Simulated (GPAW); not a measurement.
## TlF (Fmmm): the F K absorption edge

What does one-electron theory with a core hole give for the F K edge of TlF (Fmmm)?

Calculated with GPAW 26.7.0; X-ray absorption from dipole matrix elements to empty bands, plane-wave PAW PBE, without spin-orbit coupling.

The database entry behind the starting cell is an old determination (1935), so it need not match the best structure at ambient conditions.

### Step 1. Set-up

The structure is orthorhombic, space group Fmmm (No. 69). Conventional cell: a = 5.180 Å, b = 5.495 Å, c = 6.080 Å, α = 90.00°, β = 90.00°, γ = 90.00°. Nearest to Tl lie 2 F at 2.59 Å. Nearest to F lie 2 Tl at 2.59 Å. Farther neighbours and most contacts between anions are not listed.

Coordinates:

```cif
data_structure
_symmetry_space_group_name_H-M 'P 1'
_symmetry_Int_Tables_number 1
_cell_length_a 4.0976
_cell_length_b 3.9937
_cell_length_c 3.7758
_cell_angle_alpha 63.586
_cell_angle_beta 60.797
_cell_angle_gamma 55.616
_cell_volume 43.27
loop_
_atom_site_label
_atom_site_type_symbol
_atom_site_fract_x
_atom_site_fract_y
_atom_site_fract_z
_atom_site_occupancy
Tl1 Tl 0.00000 0.00000 0.00000 1
F2 F 0.50000 0.50000 0.50000 1
```

### Step 2. The field without a hole

The ground state comes first: it tells whether the system has a gap, which decides how the excited electron is treated.

The input, scf.py:

```python
import numpy as np
from ase import Atoms
from ase.parallel import parprint, paropen
from gpaw import GPAW, PW, FermiDirac, Mixer, MixerDif, setup_paths
from gpaw.test import gen
setup_paths.insert(0, '.')
gen('F', name='nch1s', xcname='PBE', corehole=(1, 0, 0), write_xml=True)
from gpaw.mpi import world
world.barrier()

atoms = Atoms('TlF',
    cell=[[0, 2.7475, 3.04],
     [2.59, 0, 3.04],
     [2.59, 2.7475, 0]],
    scaled_positions=[[0, 0, 0],
     [0.5, 0.5, 0.5]],
    pbc=True)
atoms.calc = calc = GPAW(legacy_gpaw=True, mode=PW(500, force_complex_dtype=True), xc='PBE', setups={1: 'nch1s'},
    kpts={'size': (8, 8, 8), 'gamma': True}, occupations=FermiDirac(0.05),
    charge=0, mixer=Mixer(0.1, 5, 50), maxiter=150,
    convergence={'density': 0.0001, 'eigenstates': 1e-6}, txt='scf.txt')
energy = atoms.get_potential_energy() + calc.get_reference_energy()
ef = calc.get_fermi_level()
out = dict(energy=energy, fermi=ef, forces=atoms.get_forces().tolist())
parprint(f'all-electron energy {energy:.4f} eV, Fermi level {ef:.4f} eV')
ev = np.array([[calc.get_eigenvalues(k, s) for k in range(len(calc.get_ibz_k_points()))] for s in range(calc.get_number_of_spins())])
out['homo'], out['lumo'], out['counts'] = ev[ev < ef].max(), ev[ev > ef].min(), sorted(set((ev < ef).sum((0, 2)).tolist()))
out['filled'] = (ev[:, 0] < ef).sum(1).tolist()
import json
with paropen('out.json', 'w') as f:
    json.dump(out, f)
```

On the command line:

```bash
$ OMP_NUM_THREADS=1 mpirun -n 4 gpaw python scf.py
```

Numbers of over 12 decimals in the logs are rounded to 6 here.

Log:

```text
Input parameters:
  convergence: {density: 0.0001,
                eigenstates: 1e-06}
  kpts: {gamma: True,
         size: (8, 8, 8)}
  maxiter: 150
  mixer: {backend: pulay,
          beta: 0.1,
          method: separate,
          nmaxold: 5,
          weight: 50}
  mode: {ecut: 500.0,
         force_complex_dtype: True,
         name: pw}
  occupations: {fixmagmom: False,
                name: fermi-dirac,
                width: 0.05}
  setups: {1: nch1s}
  xc: PBE

Initialize ...

[... PAW data sets ...]

Reference energy: -552759.061198  # eV

Spin-paired calculation

[... convergence settings ...]
Symmetries present (total): 8
  [... symmetry matrices ...]

512 k-points: 8 x 8 x 8 Monkhorst-Pack grid + [1/16,1/16,1/16]
95 k-points in the irreducible part of the Brillouin zone
       k-points in crystal coordinates                weights
   0:     0.00000000    0.00000000    0.00000000          1/512
   1:     0.00000000    0.12500000    0.12500000          2/512
   2:     0.00000000    0.25000000    0.25000000          2/512
   3:     0.00000000    0.37500000    0.37500000          2/512
   4:     0.00000000    0.50000000    0.50000000          1/512
   5:     0.12500000   -0.37500000    0.50000000          2/512
   6:     0.12500000    0.00000000    0.12500000          2/512
   7:     0.12500000    0.12500000    0.00000000          2/512
   8:     0.12500000    0.12500000    0.12500000          8/512
   9:     0.12500000    0.12500000    0.25000000          4/512
          ...
  94:     0.50000000    0.50000000    0.50000000          4/512

Wave functions: Plane wave expansion
  Cutoff energy: 500.000 eV
  Number of coefficients (min, max): 1080, 1114
  Pulay-stress correction: 0.000000 eV/Ang^3 (de/decut=0.000000)
  Using FFTW library
  Wavefunction extrapolation:
    Improved wavefunction reuse through dual PAW basis

Occupation numbers: Fermi-Dirac:
  width: 0.0500  # eV

Eigensolver
   Davidson(niter=2)

Densities:
  Coarse grid: 24*24*24 grid
  Fine grid: 48*48*48 grid
  Total Charge: 0.000000

Density mixing:
  Method: separate
  Backend: pulay
  Linear mixing parameter: 0.1
  old densities: 5
  Width of damping distribution: 1.1
  Damping of long wavelength oscillations: 50

[... Hamiltonian set-up ...]
Number of atoms: 2
Number of atomic orbitals: 13
Number of bands in calculation: 13
Number of valence electrons: 20
Bands to converge: occupied

... initialized

Initializing position-dependent things.

Density initialized from atomic densities
Creating initial wave functions:
  13 bands from LCAO basis set

               F

       Tl

Atomic positions and initial magnetic moments

Positions:
   0 Tl     0.000000    0.000000    0.000000    ( 0.0000,  0.0000,  0.0000)
   1 F      2.590000    2.747500    3.040000    ( 0.0000,  0.0000,  0.0000)

Unit cell:
           periodic     x           y           z      points  spacing
  1. axis:    yes    0.000000    2.747500    3.040000    24     0.1335
  2. axis:    yes    2.590000    0.000000    3.040000    24     0.1335
  3. axis:    yes    2.590000    2.747500    0.000000    24     0.1335

  Lengths:   4.097604   3.993708   3.775825
  Angles:   63.586403  60.797150  55.616447

Effective grid spacing dv^(1/3) = 0.1463

iter:   1    -8.467821
iter:   2    -7.942216   -1.35  -1.26
iter:   3    -7.469326   -0.87  -1.35
iter:   4    -7.491517   -2.10  -1.58
iter:   5    -7.437465   -2.10  -1.74
iter:   6    -7.441177   -2.54  -2.61
iter:   7    -7.438287c  -2.84  -2.35
iter:   8    -7.438757c  -3.42  -2.77
iter:   9    -7.437777c  -3.61  -2.73
iter:  10    -7.437763c  -5.88  -3.62
iter:  11    -7.437762c  -6.49c -4.18c

Converged after 11 iterations.

Dipole moment: (-0.000000, -0.000000, -0.000000) |e|*Ang

Energy contributions relative to reference atoms: (reference = -552759.061198)

Kinetic:        +18.067769
Potential:      -17.710816
External:        +0.000000
XC:              -8.056384
Entropy (-ST):   -0.000000
Local:           +0.261669
SIC:             +0.000000
--------------------------
Free energy:     -7.437762
Extrapolated:    -7.437762

Showing only first 2 kpts
 Kpt  Band  Eigenvalues  Occupancy
  0     8      0.48816    2.00000
  0     9      0.67350    2.00000
  0    10     11.86752    0.00000
  0    11     13.15001    0.00000

  1     8      0.65936    2.00000
  1     9      1.10301    2.00000
  1    10     11.11987    0.00000
  1    11     11.94074    0.00000

Fermi level: 4.27009

Gap: 1.870 eV
Transition (v -> c):
  (s=0, k=94, n=9, [0.50, 0.50, 0.50]) -> (s=0, k=94, n=10, [0.50, 0.50, 0.50])
No difference between direct/indirect transitions

Forces in eV/Ang:
  0 Tl    0.00000    0.00000   -0.00000
  1 F     0.00000    0.00000   -0.00000
Scalar-relativistic atomic PBE calculation for F (Fluorine, Z=9)
Core hole in 1s state (1s occupation: 2.0)
300 radial gridpoints.
|------------------------------------------------|
|------------------------------------------------|
[... the atom generator's iteration count ...]

Energy contributions:
-------------------------
Kinetic:      +99.650231
XC:           -10.213739
Potential:   -189.177126
-------------------------
Total:        -99.740635

state      eigenvalue         ekin         rmax
-----------------------------------------------
1s^2.0 :   -24.376589    37.227293        0.114
2s^2.0 :    -1.098729     4.184364        0.764
2p^5.0 :    -0.408283     3.365383        0.707
-----------------------------------------------
(units: Bohr and Hartree)

Generating PAW setup
Kinetic energy of the core from tauc = 74.529793
Cutoffs:
rc(s)=1.200
rc(p)=1.200
rc(d)=1.200
rc(vbar)=1.080
rc(comp)=1.200
rc(nct)=1.200

Kinetic energy of the core states: 74.454586
Charge: 0.0
Core electrons: 2.0
Valence electrons: 7.0
Pseudo-core charge: 0.000368
Shape function alpha=6.944
Pseudo-electron charge 6.025586
state    eigenvalue         norm
--------------------------------
2s(2) :    -1.098729     1.064204
*s    :    -0.098729
2p(5) :    -0.408283     0.779362
*p    :     0.591717
*d    :     0.000000
--------------------------------

Diagonalizing with gridspacing h=0.050

state   all-electron     PAW
-------------------------------
2s:      -1.098729    -1.100423
2p:      -0.408283    -0.410405
*d:                    0.052031
*f:                    0.079032
-------------------------------
<dir> UserWarning: Initial realspace grid (24,21,20) inconsistent with symmetries.
  warnings.warn(
<dir> UserWarning: Initial realspace grid (24,21,20) inconsistent with symmetries.
  warnings.warn(
<dir> UserWarning: Using symmetrized grid: (24,24,24).

  warnings.warn('Using symmetrized grid: ({},{},{}).\n'.format(*N_c))
<dir> UserWarning: Using symmetrized grid: (24,24,24).

  warnings.warn('Using symmetrized grid: ({},{},{}).\n'.format(*N_c))
<dir> UserWarning: Initial realspace grid (24,21,20) inconsistent with symmetries.
  warnings.warn(
<dir> UserWarning: Using symmetrized grid: (24,24,24).

  warnings.warn('Using symmetrized grid: ({},{},{}).\n'.format(*N_c))
<dir> UserWarning: Initial realspace grid (24,21,20) inconsistent with symmetries.
  warnings.warn(
<dir> UserWarning: Using symmetrized grid: (24,24,24).

  warnings.warn('Using symmetrized grid: ({},{},{}).\n'.format(*N_c))
all-electron energy -552766.4990 eV, Fermi level 4.2701 eV
```

It took 9 s on 4 MPI ranks of Intel Xeon Platinum 8375C at 2.90GHz (Ice Lake), shared host; peak memory 0.19 GiB.

The mesh shows a gap of 1.87 eV, so the hole is first treated in a charged cell, without the excited electron.

### Step 3. Spectrum without a core hole, F atom 2

This cheap baseline ignores the attraction of the hole: it shows the absorber's empty states as they are in the ground state. The data set with a hole of occupation 0 only carries the core orbital.

The absorber has 2 Tl at 2.59 Å, 2 Tl at 2.75 Å and 2 Tl at 3.04 Å (distorted octahedral, site symmetry mmm).

The input, xas.py:

```python
import numpy as np
from ase import Atoms
from ase.parallel import parprint, paropen
from gpaw import GPAW, PW, FermiDirac, Mixer, MixerDif, setup_paths
from gpaw.test import gen
setup_paths.insert(0, '.')
gen('F', name='nch1s', xcname='PBE', corehole=(1, 0, 0), write_xml=True)
from gpaw.mpi import world
world.barrier()

atoms = Atoms('TlF',
    cell=[[0, 2.7475, 3.04],
     [2.59, 0, 3.04],
     [2.59, 2.7475, 0]],
    scaled_positions=[[0, 0, 0],
     [0.5, 0.5, 0.5]],
    pbc=True)
atoms.calc = calc = GPAW(legacy_gpaw=True, mode=PW(500, force_complex_dtype=True), xc='PBE', setups={1: 'nch1s'},
    kpts={'size': (8, 8, 8), 'gamma': True}, occupations=FermiDirac(0.02),
    charge=0, mixer=Mixer(0.1, 5, 50), maxiter=150,
    convergence={'density': 0.0001, 'eigenstates': 1e-6}, txt='scf.txt')
energy = atoms.get_potential_energy() + calc.get_reference_energy()
ef = calc.get_fermi_level()
out = dict(energy=energy, fermi=ef, forces=atoms.get_forces().tolist())
parprint(f'all-electron energy {energy:.4f} eV, Fermi level {ef:.4f} eV')
ev = np.array([[calc.get_eigenvalues(k, s) for k in range(len(calc.get_ibz_k_points()))] for s in range(calc.get_number_of_spins())])
out['homo'], out['lumo'], out['counts'] = ev[ev < ef].max(), ev[ev > ef].min(), sorted(set((ev < ef).sum((0, 2)).tolist()))
out['filled'] = (ev[:, 0] < ef).sum(1).tolist()

from ase.units import Ha
from gpaw.xas import dipole_matrix_elements
nb = int(calc.get_number_of_electrons() / 2) + 29
top = nb
nscf = calc.fixed_density(kpts={'size': (7, 7, 7), 'gamma': True},
    convergence={'eigenstates': 1.0}, txt='nscf.txt')
nscf.diagonalize_full_hamiltonian(nbands=nb)
cell = atoms.cell.array
ops = [cell.T @ U.T @ np.linalg.inv(cell.T) for U in nscf.wfs.kd.symmetry.op_scc]
filled = [10]  # bands filled in the ground state, by spin
E = np.arange(-25, 34, 0.1)
fwhm = np.interp(E, [4, 25], [0.9, 3.5])
Y, X, zero, highest = 0, 0, 1e9, 1e9
for spin in range(nscf.get_number_of_spins()):
    wfs = nscf.wfs
    mine = wfs.bd.get_slice()  # this rank's bands
    A = dipole_matrix_elements(wfs.setups[1])
    eps = np.zeros((wfs.kd.nibzkpts, nb))
    d = np.zeros((3, A.shape[1], wfs.kd.nibzkpts, nb), complex)
    for kpt in wfs.kpt_u:
        if kpt.s == spin and 1 in kpt.P_ani:
            eps[kpt.k, mine] = kpt.eps_n * Ha
            d[:, :, kpt.k, mine] = (kpt.weight * wfs.nspins / 2) ** 0.5 * np.inner(A, kpt.P_ani[1])
    world.sum(eps)
    world.sum(d)
    T = np.einsum('amkn,bmkn->abkn', d, d.conj()).real
    T = sum(np.einsum('ai,ijkn,bj->abkn', R, T, R) for R in ops) / len(ops)
    empty = np.ones_like(eps, bool) & (np.arange(nb) >= filled[spin])
    zero, highest = min(zero, eps[empty].min()), min(highest, eps[:, top - 1].min())
    lines = [(eps, T, empty)] if spin == 0 else lines + [(eps, T, empty)]
for eps, T, empty in lines:
    f = np.einsum('aakn->akn', T).reshape(3, -1)
    x = eps.ravel() - zero
    w = np.interp(x, E, fwhm) / 2.35482
    g = np.exp(-0.5 * ((E[:, None] - x) / w) ** 2) / (w * (2 * np.pi) ** 0.5)
    Y = Y + (f * empty.ravel()) @ g.T
    X = X + (f * ~empty.ravel()) @ g.T
out.update(E=E.round(2).tolist(), xas=Y.tolist(), xes=X.tolist(), zero=zero, valid=highest - zero, nk=len(eps), nb=nb)
for i in range(0, len(E), 10):
    parprint(f'{E[i]:7.2f}', *(f'{v:10.3e}' for v in Y[:, i]))
import json
with paropen('out.json', 'w') as f:
    json.dump(out, f)
```

On the command line:

```bash
$ OMP_NUM_THREADS=1 mpirun -n 4 gpaw python xas.py
```

Log:

```text
Input parameters:
  convergence: {density: 0.0001,
                eigenstates: 1e-06}
  kpts: {gamma: True,
         size: (8, 8, 8)}
  maxiter: 150
  mixer: {backend: pulay,
          beta: 0.1,
          method: separate,
          nmaxold: 5,
          weight: 50}
  mode: {ecut: 500.0,
         force_complex_dtype: True,
         name: pw}
  occupations: {fixmagmom: False,
                name: fermi-dirac,
[...]
warnings.warn(
<dir> UserWarning: Using symmetrized grid: (24,24,24).

  warnings.warn('Using symmetrized grid: ({},{},{}).\n'.format(*N_c))
<dir> UserWarning: Using symmetrized grid: (24,24,24).

  warnings.warn('Using symmetrized grid: ({},{},{}).\n'.format(*N_c))
all-electron energy -552766.4990 eV, Fermi level 3.7582 eV
[...]
32.00  3.295e-05  3.115e-05  4.898e-05
  33.00  3.357e-05  3.710e-05  4.838e-05
[key lines of the parts left out:]
Converged after 11 iterations.
Dipole moment: (-0.000000, -0.000000, -0.000000) |e|*Ang
Free energy:     -7.437762
Fermi level: 3.75821
```

It took 46 s on 4 MPI ranks; peak memory 0.35 GiB.

The F K spectrum, F atom 2, no core hole (energy from the lowest empty level; intensity scaled to a mean of 1 over the first 20 eV; polarised curves are means over the symmetry-equivalent atoms):

| E (eV) | isotropic | ε ∥ x | ε ∥ y | ε ∥ z |
| --- | --- | --- | --- | --- |
| -2.0 | 0.00 | 0.00 | 0.00 | 0.00 |
| -1.4 | 0.00 | 0.00 | 0.00 | 0.00 |
| -0.8 | 0.01 | 0.01 | 0.01 | 0.01 |
| -0.2 | 0.13 | 0.14 | 0.12 | 0.12 |
| 0.4 | 0.59 | 0.36 | 0.35 | 1.07 |
| 1.0 | 1.73 | 0.86 | 1.14 | 3.20 |
| 1.6 | 1.72 | 1.01 | 2.18 | 1.99 |
| 2.2 | 1.66 | 1.75 | 2.08 | 1.15 |
| 2.8 | 1.63 | 1.77 | 1.65 | 1.47 |
| 3.4 | 1.65 | 1.79 | 1.82 | 1.35 |
| 4.0 | 1.82 | 2.06 | 2.31 | 1.08 |
| 4.6 | 1.65 | 2.60 | 1.65 | 0.70 |
| 5.2 | 1.18 | 2.11 | 1.10 | 0.34 |
| 5.8 | 0.75 | 1.45 | 0.71 | 0.09 |
| 6.4 | 0.38 | 0.80 | 0.31 | 0.02 |
| 7.0 | 0.18 | 0.40 | 0.14 | 0.01 |
| 7.6 | 0.13 | 0.26 | 0.09 | 0.04 |
| 8.2 | 0.14 | 0.18 | 0.09 | 0.16 |
| 8.8 | 0.21 | 0.16 | 0.10 | 0.35 |
| 9.4 | 0.29 | 0.18 | 0.14 | 0.54 |
| 10.0 | 0.37 | 0.20 | 0.19 | 0.71 |
| 10.6 | 0.48 | 0.22 | 0.28 | 0.93 |
| 11.2 | 0.66 | 0.28 | 0.44 | 1.26 |
| 11.8 | 0.84 | 0.37 | 0.65 | 1.50 |
| 12.4 | 0.97 | 0.44 | 0.87 | 1.58 |
| 13.0 | 1.08 | 0.54 | 1.08 | 1.62 |
| 13.6 | 1.19 | 0.68 | 1.29 | 1.60 |
| 14.2 | 1.32 | 0.90 | 1.51 | 1.56 |
| 14.8 | 1.50 | 1.22 | 1.70 | 1.58 |
| 15.4 | 1.62 | 1.54 | 1.71 | 1.63 |
| 16.0 | 1.59 | 1.68 | 1.50 | 1.58 |
| 16.6 | 1.39 | 1.56 | 1.22 | 1.38 |
| 17.2 | 1.13 | 1.26 | 1.03 | 1.10 |
| 17.8 | 0.91 | 0.95 | 0.95 | 0.82 |
| 18.4 | 0.78 | 0.77 | 0.94 | 0.62 |
| 19.0 | 0.75 | 0.75 | 0.95 | 0.53 |
| 19.6 | 0.80 | 0.85 | 0.99 | 0.55 |
| 20.2 | 0.90 | 1.01 | 1.06 | 0.63 |
| 20.8 | 1.00 | 1.15 | 1.13 | 0.71 |
| 21.4 | 1.06 | 1.24 | 1.17 | 0.76 |
| 22.0 | 1.06 | 1.26 | 1.17 | 0.75 |
| 22.6 | 1.01 | 1.22 | 1.12 | 0.70 |
| 23.2 | 0.94 | 1.14 | 1.05 | 0.63 |
| 23.8 | 0.87 | 1.07 | 0.96 | 0.57 |
| 24.4 | 0.81 | 1.02 | 0.88 | 0.53 |
| 25.0 | 0.77 | 1.00 | 0.80 | 0.52 |
| 25.6 | 0.76 | 1.00 | 0.74 | 0.55 |
| 26.2 | 0.77 | 1.01 | 0.70 | 0.62 |
| 26.8 | 0.79 | 1.00 | 0.68 | 0.70 |
| 27.4 | 0.82 | 0.97 | 0.68 | 0.80 |
| 28.0 | 0.82 | 0.92 | 0.67 | 0.88 |
| 28.6 | 0.82 | 0.85 | 0.66 | 0.94 |
| 29.2 | 0.80 | 0.78 | 0.63 | 0.98 |
| 29.8 | 0.78 | 0.74 | 0.60 | 1.01 |
| 30.4 | 0.79 | 0.73 | 0.60 | 1.04 |
| 31.0 | 0.82 | 0.74 | 0.62 | 1.09 |
| 31.6 | 0.86 | 0.76 | 0.68 | 1.14 |

Main maxima below 24 eV (height): 1.2 eV (1.84), 4.1 eV (1.83), 15.6 eV (1.63) and 21.7 eV (1.07). A K edge sees empty p states on the absorber.

The same matrix elements for filled bands give the F K emission of F atom 2 (ground-state approximation; energy from the lowest empty level, largest value 1):

| E (eV) | emission |
| --- | --- |
| -24.00 | 0.00 |
| -23.25 | 0.00 |
| -22.50 | 0.00 |
| -21.75 | 0.00 |
| -21.00 | 0.00 |
| -20.25 | 0.00 |
| -19.50 | 0.00 |
| -18.75 | 0.00 |
| -18.00 | 0.00 |
| -17.25 | 0.00 |
| -16.50 | 0.00 |
| -15.75 | 0.00 |
| -15.00 | 0.00 |
| -14.25 | 0.00 |
| -13.50 | 0.00 |
| -12.75 | 0.00 |
| -12.00 | 0.01 |
| -11.25 | 0.00 |
| -10.50 | 0.00 |
| -9.75 | 0.00 |
| -9.00 | 0.00 |
| -8.25 | 0.01 |
| -7.50 | 0.13 |
| -6.75 | 0.13 |
| -6.00 | 0.29 |
| -5.25 | 0.97 |
| -4.50 | 0.40 |
| -3.75 | 0.18 |
| -3.00 | 0.22 |
| -2.25 | 0.07 |
| -1.50 | 0.00 |
| -0.75 | 0.00 |
| 0.00 | 0.00 |
| 0.75 | 0.00 |
| 1.50 | 0.00 |
| 2.25 | 0.00 |
| 3.00 | 0.00 |

Emission maxima: -5.2 eV (1.00) and -3.2 eV (0.23).

### Step 4. Reference energy of the supercell

The photon energy needs a difference of total energies, so the cell and mesh of the coming hole run are first run without a hole.

Edit scf.py of step 2 so:

```diff
@@ -10,11 +10,17 @@
 
-atoms = Atoms('TlF',
-    cell=[[0, 2.7475, 3.04],
-     [2.59, 0, 3.04],
-     [2.59, 2.7475, 0]],
+atoms = Atoms('Tl4F4',
+    cell=[[0, -5.495, 0],
+     [0, 0, 6.08],
+     [-5.18, 2.7475, -3.04]],
     scaled_positions=[[0, 0, 0],
-     [0.5, 0.5, 0.5]],
+     [0.75, 0.25, 0.5],
+     [0.5, 0.5, 0],
+     [0.25, 0.75, 0.5],
+     [0.25, 0.25, 0.5],
+     [0, 0.5, 0],
+     [0.75, 0.75, 0.5],
+     [0.5, 0, 0]],
     pbc=True)
-atoms.calc = calc = GPAW(legacy_gpaw=True, mode=PW(500, force_complex_dtype=True), xc='PBE', setups={1: 'nch1s'},
-    kpts={'size': (8, 8, 8), 'gamma': True}, occupations=FermiDirac(0.05),
+atoms.calc = calc = GPAW(legacy_gpaw=True, mode=PW(500, force_complex_dtype=True), xc='PBE', setups={4: 'nch1s'},
+    kpts={'size': (4, 4, 4), 'gamma': True}, occupations=FermiDirac(0.02),
     charge=0, mixer=Mixer(0.1, 5, 50), maxiter=150,
```

On the command line:

```bash
$ OMP_NUM_THREADS=1 mpirun -n 4 gpaw python scf.py
```

Log:

```text
Input parameters:
  convergence: {density: 0.0001,
                eigenstates: 1e-06}
  kpts: {gamma: True,
         size: (4, 4, 4)}
  maxiter: 150
  mixer: {backend: pulay,
          beta: 0.1,
          method: separate,
          nmaxold: 5,
          weight: 50}
  mode: {ecut: 500.0,
         force_complex_dtype: True,
         name: pw}
  occupations: {fixmagmom: False,
                name: fermi-dirac,
[...]
<dir> UserWarning: Initial realspace grid (30,32,35) inconsistent with symmetries.
  warnings.warn(
<dir> UserWarning: Using symmetrized grid: (35,35,35).

  warnings.warn('Using symmetrized grid: ({},{},{}).\n'.format(*N_c))
<dir> UserWarning: Initial realspace grid (30,32,35) inconsistent with symmetries.
  warnings.warn(
<dir> UserWarning: Using symmetrized grid: (35,35,35).

  warnings.warn('Using symmetrized grid: ({},{},{}).\n'.format(*N_c))
all-electron energy -2211066.0023 eV, Fermi level 3.7986 eV
[key lines of the parts left out:]
Converged after 11 iterations.
Dipole moment: (0.000000, 0.000000, 0.000000) |e|*Ang
Free energy:    -29.757918
Fermi level: 3.79863
```

The job ended after 22 s (4 MPI ranks; peak memory 0.28 GiB).

Reference energy: -2211066.002 eV with the cores included.

(Continued in part 2 of 3.)

[Banner, clock and machine lines of the logs are left out without a mark of their own.]

[Logs are printed without paths, hosts, clocks, repeated set-up lines and the standing remarks that a program may print on its own settings, such as how far it seeks lower states.]

[Hosts, paths, dates, database ids (printed as entryN), source tags and the programs' standing remarks are cut or masked in the printed files.]

[Lists of maxima count a maximum above −3 eV only where it reaches 4 % of the highest in the window and stands out from its surroundings by 2 % of it (1.5 % where it reaches 55 %); shoulders and weaker maxima are passed over, and of the rest the first, up to two pre-edge ones and the few strongest are named.]
